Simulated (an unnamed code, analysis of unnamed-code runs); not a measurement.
### Spin states of V_La in La2O3 (P-3m1)

The cell holds 89 atoms: 35 La and 54 O. Its edges and angles: a = 11.822 Å, b = 11.822 Å, c = 12.376 Å, α = 90.0°, β = 90.0°, γ = 120.0°. It derives from La2O3 (space group P-3m1). Nearest the centre at fractional (0.556, 0.444, 0.376): O43 at 2.52 Å, O34 at 2.52 Å, O73 at 2.52 Å, O49 at 3.06 Å, O89 at 3.06 Å, O79 at 3.07 Å, O42 at 3.45 Å, O47 at 3.66 Å.

| Item | Value |
| --- | --- |
| method | plane-wave PAW DFT, PBE; single point of a defect supercell from a chosen pattern of moments, total moment held; PAW set soft_1 (and 1 further level or step) |
| program | unnamed code and analysis of the unnamed code runs 0.2.0 |
| settings of one run | cutoff 420 eV, 1×1×1 k-mesh, smearing width 0.01 eV, host energy dense -2842.5 eV/atom, host miss at planned k -0.000361322 eV/atom, planned k 1x1x1 Gamma-centred, pattern (1, 1, 0, 1), neighbours (42, 33, 72, 48), PAW set soft 1, cell from the host's, relaxed in a run of its own |
| cost | 6 runs, 11 min in all on 4 threads of Arm Neoverse V1, shared host (the runs of this entry) |
| notes | The run is spin-polarised, with a total moment of 3.00 μB a cell (absolute 3.44). One k-point samples the zone, so gaps and level spacings can miss the band edges. What this leaves open: sampling at the zone centre alone can move energies of charged and open-shell states by tenths of an eV or more in cells of this size; PBE makes the gap too small and tends to spread out bound carriers; spin–orbit coupling, which can matter with heavy atoms, is left out. |
| lowest total moment (PBE) | 3 μB |
| next total moment (PBE) | 1 μB, 0.019 eV higher |

Under PBE the 6 starts end in 2 distinct energies; a total of 3 μB lies lowest, 0.019 eV under 1 μB. In the lowest state the spheres of these neighbours hold 0.33 of the 3 μB, so most of the spin lies outside them or farther off.

[Hosts, paths, dates, database ids (printed as entryN), source tags and the programs' standing remarks are cut or masked in the printed files.]
